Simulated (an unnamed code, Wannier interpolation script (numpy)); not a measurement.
## CoPd: cost and accuracy of the Hall conductivities

Aim: repeat the whole chain for CoPd with tighter settings, and see what each step buys.

Calculated with the unnamed code; PBEsol, plane waves, spinors with spin–orbit coupling; Wannier interpolation.

Most raw output is cut from this account.

## 1. The structure

It takes space group R-3m (No. 166, trigonal). Conventional cell: a = 2.692 Å, b = 2.692 Å, c = 12.882 Å, α = 90.00°, β = 90.00°, γ = 120.00°. Co has 6 Pd at 2.65 Å and 6 Co at 2.69 Å nearest. Nearest to Pd lie 6 Co at 2.65 Å and 6 Pd at 2.69 Å. Farther neighbours are not listed.

The cell is taken from the Materials Project. The cell comes from a database of computed structures and need not be a phase that has been made.

## 2. SCF on spinors, the unnamed code

Anomalous and spin Hall currents need spin–orbit coupling here, so the states are spinors from the start. The run fixes the density and the energy scale for the windows of the Wannier step. With the coupling on, the direction of the moments lowers the symmetry and decides which components may be finite. A path through the zone is solved too, as a test for the model.

Starting order: parallel moments, majority spin along (0.00, 0.00, 1.00).

Contents of input.yaml:

```yaml
crystal:
  lattice:
    - [1.3459330638, 0.7770748167, 4.2939193827]
    - [-1.3459330638, 0.7770748167, 4.2939193827]
    - [0.0, -1.5541496334, 4.2939193827]
  atoms:
    - { symbol: Co, position: [0.0, 0.0, 0.0], spin: 2.0, spin_axis: [0.0, 0.0, 1.0] }
    - { symbol: Pd, position: [0.5, 0.5, 0.5] }
kpoints:
  mp_grid: { grid: [7, 7, 7] }
  band_path:
    path:
      - [0.0, 0.0, 0.0]
      - [0.5, 0.5, 0.5]
      - [0.8114996686, 0.1885003314, 0.5]
      - [0.5, -0.1885003314, 0.1885003314]
      - [0.5, 0.0, 0.0]
      - [0.0, 0.0, 0.0]
    npoints: 15
scf:
  occupations: { method: fermi_dirac, width: 0.05 }
  n_extra_bands: 19
  max_iter: 120
hamiltonian:
  xc: pbesol
  pseudopotentials: { kind: nc_fr }
magnetization:
  noncollinear: true
  spin_orbit: true
basis:
  ecutwfc: 910.0
output:
  write_bands: true
  eigenvalues: true
checkpoint:
  write: ck
```

Started as:

```sh
> dft run input.yaml --threads 2 --pin off --max-ram 5120MiB --backend cpu --events-out ev --progress --plain --runs-dir out
```

Wall time 42 s (2 threads of Arm Neoverse V2, shared host); peak memory 0.53 GiB.

Read from the output:

```yaml
fermi_energy: 18.59 eV
magnetization: 2.031 μB
```

The run ends ferromagnetic, in the typed pattern.

The cutoff lies under the one recommended for these potentials, to save time; total energies need not be converged at it.

## 3. Overlaps and projections

Hall sums need up to millions of k-points, far too many to solve directly. Wannier functions carry the Hamiltonian from a coarse mesh to any point. States in the frozen window are kept exactly on the mesh, and the wide outer window gives the s and p orbitals states to project on.

Trial orbitals: Co 4s, Co 4p, Co 3d, Pd 5s, Pd 5p and Pd 4d (36 spinor functions). The windows are counted from the Fermi energy of the run before: outer to 43.9 eV above it, frozen to 2.0 eV.

input.yaml, the sections that differ from step 2:

```yaml
kpoints:
  mp_grid: { grid: [7, 7, 7] }
checkpoint:
  read: ck
  post_process_only: true
output:
  wannier:
    kmesh: [5, 5, 5]
    projections:
      - { species: Co, l: s, shell: 4 }
      - { species: Co, l: p, shell: 4 }
      - { species: Co, l: d, shell: 3 }
      - { species: Pd, l: s, shell: 5 }
      - { species: Pd, l: p, shell: 5 }
      - { species: Pd, l: d, shell: 4 }
    seedname: w
    disentanglement:
      window: [10.31, 62.53]
      frozen_window: [10.31, 20.59]
      conv_tol: 1.0e-07
      mix: 1.0
    minimise: true
    conv_tol: 1.0e-05
    max_iter: 1500
    write_tb: true
    ahc: { kmesh: [20, 20, 20], sigma_tolerance_s_per_cm: 50.0 }
# crystal, scf, hamiltonian, magnetization, basis: as in step 2
```

Elapsed: 7.5 min, on 2 threads; peak memory 1.6 GiB; 15 min of CPU time.

Read from the output:

```
gauge-invariant spread                         : 23.02 Å²
total spread                                   : 29.31 Å²
line searches of the spread                    : 71
subspace iterations                            : 73
mean miss of frozen states between mesh points : 0.008231 eV
```

The run warns that some states missed the solver's threshold; the test on the path below shows whether that reached the model.

## 4. Berry-phase sums

Now the model is summed over the zone. Several meshes show the convergence; the finer ones use the symmetry of the state to skip equivalent points.

A script picks the subspace from the projections, lowers the spread by a short descent, and takes spin and orbital operators from the orthonormalised projections. Pairs of states closer than 0.02 eV are damped in the spin and orbital sums (the key broadening serves the optics alone). Meshes are rounded to multiples of the Wannier mesh, and the results are averaged over the point group, which imposes its zeros and equalities. The tops of the windows are set anew from the energies on the Wannier mesh. The key l_leaves_out drops the listed p shells from the orbital operator. Vectors are given as (σ_yz, σ_zx, σ_xy). The axis is that of the majority spin, which the programs print as a positive magnetization (up less down electrons); the magnetic moment of electrons points against their spin, so papers that count along it give the other sign.

Contents of berry.in:

```
seed = w
model = projections
fermi_energy = 18.58752
temperature = 100
threads = 2
electrons = 19
moments = -0.000 0.000 1.807  0.000 0.000 0.213
meshes = 15 15 15  30 30 30  45 45 45
reduce_mesh = true
outer_window = 10.31 60.64
frozen_window = 10.31 20.59
subspace_iterations = 15
spread_steps = 150
start = atomic
l_leaves_out = 2 5  # p shells of the metals
broadening = 0.05
plane = -0.0 -0.5 -0.5  0 1 0  0 0 1
plane_points = 61
node_window = 0.2
node_mesh = 14
tight_binding_limit = true
bands_file = bands.tsv
path = 0 0 0  0.5 0.5 0.5  0.81149967 0.18850033 0.5  0.5 -0.18850033 0.18850033  0.5 0 -0  0 0 0
check_window = 1.5
```

Started as:

```sh
> python berry.py berry.in
```

The job ended after 73 s (2 threads; peak memory 0.6 GiB).

Counting electrons on the dense mesh moves the Fermi energy by -42 meV from the typed one; the mesh and smearing of the self-consistent run and the miss of the model all enter. All sums of the script use the moved value.

The model follows the run's bands within 1.5 eV of the Fermi energy to 11 meV r.m.s. and 164 meV at worst, inside the 50 and 400 meV that were set as limits.

On the meshes from coarse to fine the Hall conductivity along the spin axis at 100 K reads -167, -29 and -340 S/cm. The last step changes it by about 91 %, so the sum is not converged.

On the meshes from coarse to fine the spin Hall component z:xy at 100 K reads 306, 329 and 287 (hbar/e) S/cm. The last step changes it by about 15 %, so the sum is not converged.

T = 100 K, mesh [45, 45, 45]. The anomalous Hall conductivity, xy by shift of the Fermi energy, zero at the neutral filling:

```csv
shift of the Fermi energy (eV),"anomalous Hall conductivity, xy (S/cm)"
-1.50,-458
-1.40,-943
-1.30,-1605
-1.20,-2109
-1.10,-3241
-1.00,-3028
-0.90,-2296
-0.80,-1955
-0.65,-1621
-0.55,-1463
-0.45,-674
-0.35,-470
-0.25,-266
-0.15,-91.6
-0.05,-49.8
0.00,-340
0.05,-136
0.15,148
0.25,408
0.35,66.7
0.45,146
0.55,618
0.65,1192
0.80,1262
0.90,982
1.00,1069
1.10,327
1.20,220
1.30,164
1.40,132
1.50,107
```

T = 100 K, mesh [45, 45, 45]. Spin Hall conductivity, z:xy against shift of the Fermi energy, zero at the neutral filling:

```csv
shift of the Fermi energy (eV),"spin Hall conductivity, z:xy ((hbar/e) S/cm)"
-1.50,283
-1.40,315
-1.30,294
-1.20,671
-1.10,474
-1.00,796
-0.90,808
-0.80,1106
-0.65,544
-0.55,416
-0.45,340
-0.35,611
-0.25,546
-0.15,453
-0.05,399
0.00,287
0.05,318
0.15,415
0.25,270
0.35,182
0.45,272
0.55,559
0.65,844
0.80,1053
0.90,690
1.00,499
1.10,250
1.20,179
1.30,160
1.40,137
1.50,110
```

## 5. The state with spin–orbit coupling, the unnamed code

The chain is run anew with the cutoff, the self-consistent mesh, the Wannier mesh and the top of the frozen window raised together, so their effects aren't told apart.

Starting order: parallel moments, majority spin along (0.00, 0.00, 1.00).

input.yaml, the sections that differ from step 3:

```yaml
kpoints:
  mp_grid: { grid: [9, 9, 9] }
  band_path:
    path:
      - [0.0, 0.0, 0.0]
      - [0.5, 0.5, 0.5]
      - [0.8114996686, 0.1885003314, 0.5]
      - [0.5, -0.1885003314, 0.1885003314]
      - [0.5, 0.0, 0.0]
      - [0.0, 0.0, 0.0]
    npoints: 15
basis:
  ecutwfc: 1040.0
output:
  write_bands: true
  eigenvalues: true
checkpoint:
  write: ck
# crystal, scf, hamiltonian, magnetization: as in step 3
```

Started as:

```sh
> dft run input.yaml --threads 2 --pin off --max-ram 5120MiB --backend cpu --events-out ev --progress --plain --runs-dir out
```

Elapsed: 80 s, on 2 threads; peak memory 0.78 GiB; 2.7 min of CPU time.

Numbers from this step:

```
Fermi energy  : 18.59 eV
magnetization : 2.109 μB
```

The run ends ferromagnetic, in the typed pattern.

Against the run before, the free energy moves by -449 meV an atom.

## 6. Wannier functions

The Wannier step is made anew for this run.

Trial orbitals: Co 4s, Co 4p, Co 3d, Pd 5s, Pd 5p and Pd 4d (36 spinor functions). The windows are counted from the Fermi energy of the run before: outer to 43.9 eV above it, frozen to 3.0 eV.

input.yaml, the sections that differ from step 5:

```yaml
kpoints:
  mp_grid: { grid: [9, 9, 9] }
checkpoint:
  read: ck
  post_process_only: true
output:
  wannier:
    kmesh: [6, 6, 6]
    projections:
      - { species: Co, l: s, shell: 4 }
      - { species: Co, l: p, shell: 4 }
      - { species: Co, l: d, shell: 3 }
      - { species: Pd, l: s, shell: 5 }
      - { species: Pd, l: p, shell: 5 }
      - { species: Pd, l: d, shell: 4 }
    seedname: w
    disentanglement:
      window: [10.3, 62.53]
      frozen_window: [10.3, 21.59]
      conv_tol: 1.0e-07
      mix: 1.0
    minimise: true
    conv_tol: 1.0e-05
    max_iter: 1500
    write_tb: true
    ahc: { kmesh: [24, 24, 24], sigma_tolerance_s_per_cm: 10.0 }
# crystal, scf, hamiltonian, magnetization, basis: as in step 5
```

It took 17 min on 2 threads; peak memory 2.9 GiB.

This step gave:

```
gauge-invariant spread                         : 23.77 Å²
total spread                                   : 30.22 Å²
line searches of the spread                    : 61
subspace iterations                            : 111
mean miss of frozen states between mesh points : 0.005405 eV
```

The run warns that some states missed the solver's threshold; the test on the path below shows whether that reached the model.

## 7. Berry-phase sums

The script again builds its own model from the overlaps and sums it.

Contents of berry.in:

```
seed = w
model = projections
fermi_energy = 18.59376
temperature = 100
threads = 2
electrons = 19
moments = 0.000 -0.000 1.846  0.000 -0.000 0.245
meshes = 12 12 12  30 30 30  48 48 48
reduce_mesh = true
outer_window = 10.3 60.67
frozen_window = 10.3 21.59
subspace_iterations = 15
spread_steps = 150
start = atomic
broadening = 0.1
plane = -0.5 -0.5 -0.0  1 0 0  0 1 0
plane_points = 61
node_window = 0.2
node_mesh = 14
tight_binding_limit = true
bands_file = bands.tsv
path = 0 0 0  0.5 0.5 0.5  0.81149967 0.18850033 0.5  0.5 -0.18850033 0.18850033  0.5 0 -0  0 0 0
check_window = 1.5
```

Started as:

```sh
> python berry.py berry.in
```

Run time: 96 s. Hardware: 2 threads; peak memory 0.98 GiB.

Counting electrons on the dense mesh moves the Fermi energy by -42 meV from the typed one; the mesh and smearing of the self-consistent run and the miss of the model all enter. All sums of the script use the moved value.

The model follows the run's bands within 1.5 eV of the Fermi energy to 3.4 meV r.m.s. and 39 meV at worst, inside the 50 and 400 meV that were set as limits.

On the meshes from coarse to fine the Hall conductivity along the spin axis at 100 K reads 50, -11 and -220 S/cm. The last step changes it by about 95 %, so the sum is not converged.

On the meshes from coarse to fine the spin Hall component z:xy at 100 K reads 292, 378 and 316 (hbar/e) S/cm. The last step changes it by about 19 %, so the sum is not converged.

## 8. Trends

```csv
run,Hall conductivity along the spin axis (S/cm),spin Hall conductivity ((hbar/e) S/cm),"miss along the path near the Fermi energy, r.m.s. (eV)",core-minutes
"910 eV, SCF 7×7×7, Wannier 5×5×5",-340,287,0.0108,19
"1040 eV, SCF 9×9×9, Wannier 6×6×6",-220,316,0.00337,39
```

The runs together. Table of anomalous Hall conductivity by shift of the Fermi energy, zero at the neutral filling:

```csv
shift of the Fermi energy (eV),"910 eV, SCF 7×7×7, Wannier 5×5×5 (S/cm)","1040 eV, SCF 9×9×9, Wannier 6×6×6 (S/cm)"
-1.50,-458,-630
-1.40,-943,-943
-1.30,-1605,-1805
-1.20,-2109,-2614
-1.10,-3241,-2894
-1.00,-3028,-2961
-0.90,-2296,-2109
-0.80,-1955,-1788
-0.65,-1621,-1533
-0.55,-1463,-1414
-0.45,-674,-804
-0.35,-470,-480
-0.25,-266,-499
-0.15,-91.6,-466
-0.05,-49.8,-106
0.00,-340,-220
0.05,-136,68.9
0.15,148,178
0.25,408,278
0.35,66.7,146
0.45,146,190
0.55,618,897
0.65,1192,1035
0.80,1262,1478
0.90,982,869
1.00,1069,538
1.10,327,258
1.20,220,202
1.30,164,156
1.40,132,123
1.50,107,97.8
```

## 9. What came out

```json
{
  "Hall conductivity along the spin axis, 910 eV, SCF 7×7×7, Wannier 5×5×5": "-340 S/cm, in doubt",
  "Hall conductivity along the spin axis, 1040 eV, SCF 9×9×9, Wannier 6×6×6": "-220 S/cm, in doubt"
}
```

What this shows: From the first to the last of the runs compared the Hall conductivity along the spin axis goes from -340 to -220 S/cm, at 2.1 times the cost; the last two runs differ by about 120, less than the last mesh step of their own sums (311), so at the Fermi energy no effect of these settings is shown. In doubt for 910 eV, SCF 7×7×7, Wannier 5×5×5: the Hall value (not converged in the mesh) and the spin Hall value (not converged in the mesh; on the coarsest mesh the averaging over the point group removed a part that isn't small against it). In doubt for 1040 eV, SCF 9×9×9, Wannier 6×6×6: the Hall value (not converged in the mesh; on the coarsest mesh the averaging over the point group removed a part that isn't small against it) and the spin Hall value (not converged in the mesh; on the coarsest mesh the averaging over the point group removed a part that isn't small against it). 1 further run of the series didn't reach a zone sum or differed in other settings, and is left out. The key l_leaves_out is set in some of the runs alone, so the orbital Hall values in their logs rest on different operators. The spin Hall value goes 287? → 316? (? marks a value in doubt). Even the last cutoff lies under the one recommended for the potentials. The net moment goes 2.03 → 2.11 μB, and the miss along the path 11 → 3.4 meV. Only the intrinsic part is computed; wherever there are carriers, scattering adds side-jump and skew parts of either sign. The typed magnetic state was kept; it was not shown to be the lowest, and a real sample may order otherwise. The cell comes from a database of computed structures and need not be a phase that has been made.

[Logs and program files are shortened in this print: banners, set-up blocks, solver, clock and traceback lines can be left out without a mark of their own.]

[Logs are printed without paths, hosts, clocks, repeated set-up lines and the standing remarks that a program may print on its own settings, such as how far it seeks lower states.]

[Hosts, paths, dates, database ids (printed as entryN), source tags and the programs' standing remarks are cut or masked in the printed files.]

[Where a cell is said to come from a database of computed structures, the database is the Materials Project.]

[Lattice constants of own cells that a recipe calls measured were typed without a cited source.]
